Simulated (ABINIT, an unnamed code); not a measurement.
CaC2 (C2/m), treated twice.

Symmetry: C2/m, No. 12, monoclinic system. The conventional cell has a = 7.158 Å, b = 3.831 Å, c = 7.416 Å, α = 90.00°, β = 106.97°, γ = 90.00°. Ca has 9 C at 2.57 to 2.92 Å nearest. Nearest to C lie 1 C at 1.25 Å and 4 Ca at 2.61 to 2.77 Å. Nearest to C lie 1 C at 1.25 Å and 5 Ca at 2.57 to 2.92 Å. Farther neighbours are not listed.

```cif
data_structure
_symmetry_space_group_name_H-M 'P 1'
_symmetry_Int_Tables_number 1
_cell_length_a 4.0592
_cell_length_b 4.0592
_cell_length_c 7.4158
_cell_angle_alpha 104.911
_cell_angle_beta 104.911
_cell_angle_gamma 56.308
_cell_volume 97.24
loop_
_atom_site_label
_atom_site_type_symbol
_atom_site_fract_x
_atom_site_fract_y
_atom_site_fract_z
_atom_site_occupancy
Ca1 Ca 0.79741 0.79741 0.75351 1
Ca2 Ca 0.20259 0.20259 0.24649 1
C3 C 0.07922 0.07922 0.56431 1
C4 C 0.92078 0.92078 0.43569 1
C5 C 0.45186 0.45186 0.05825 1
C6 C 0.54814 0.54814 0.94175 1
```

The cell and positions are those that the Materials Project relaxed with its own functionals (PBE, PBE+U or r2SCAN), kept fixed.

The first (ABINIT, G0W0 on LDA, norm-conserving files, 4×4×2 mesh, 136 bands, screening to 141.5 eV, Godby-Needs plasmon pole) moved the gap on the mesh from 2.18 eV to 4.17 eV.

What gap does the second give (unnamed code, G0W0 on LDA, norm-conserving files, 4×4×2 mesh, 136 bands, screening to 141.5 eV, Godby-Needs plasmon pole)?

4.18 eV, that is +0.01 eV from the first. The unnamed code solves the quasiparticle equation, where the first program linearises it; linearised, the unnamed code gives 4.194 eV. The starting gaps are 2.180 eV and 2.180 eV, so the corrections differ by +0.011 eV. No run here separates the causes.

In the G0W0 run levels were corrected at 3 k points alone, so a gap called «on the mesh» is the least over those, and an edge elsewhere would be missed.

A denser mesh or path gives a starting gap of 2.11 eV: the GW mesh misses a band edge, so its gaps are not the fundamental one.

Measured cost of this study's runs, whether or not they are used above (LDA, CaC2, 6 atoms), on shared hosts:

| program | run | k-mesh | cutoff | bands | empty bands | screening cutoff | frequencies | hardware | wall time |
| --- | --- | --- | --- | --- | --- | --- | --- | --- | --- |
| unnamed code | G0W0 | 4×4×2 | 1006.8 eV | – | 118 | 141.5 eV | plasmon pole | 4 threads of Arm Neoverse V1 | 34 s |

Each time is that of one step. Some steps read the files of earlier runs, which need not all be listed here.

[Paths, hosts, dates, memory and timing lines, banners, echoed tables and standing remarks are left out of the program output.]

[Logs are printed without paths, hosts, clocks, repeated set-up lines and the standing remarks that a program may print on its own settings, such as how far it seeks lower states.]

[Runs of the session that timed out or met a known fault of the program may be left out.]

[Hosts, paths, dates, database ids (printed as entryN), source tags and the programs' standing remarks are cut or masked in the printed files.]

[G0W0 gaps are taken among the corrected bands and points alone; a level outside them can change the order at an edge.]

[Where the unnamed code stands beside ABINIT at settings called matched, ABINIT's density can come from a denser mesh and the files from another edition; pairs whose starting gaps differed by over 0.03 eV were left out, so agreement reads better than it is.]
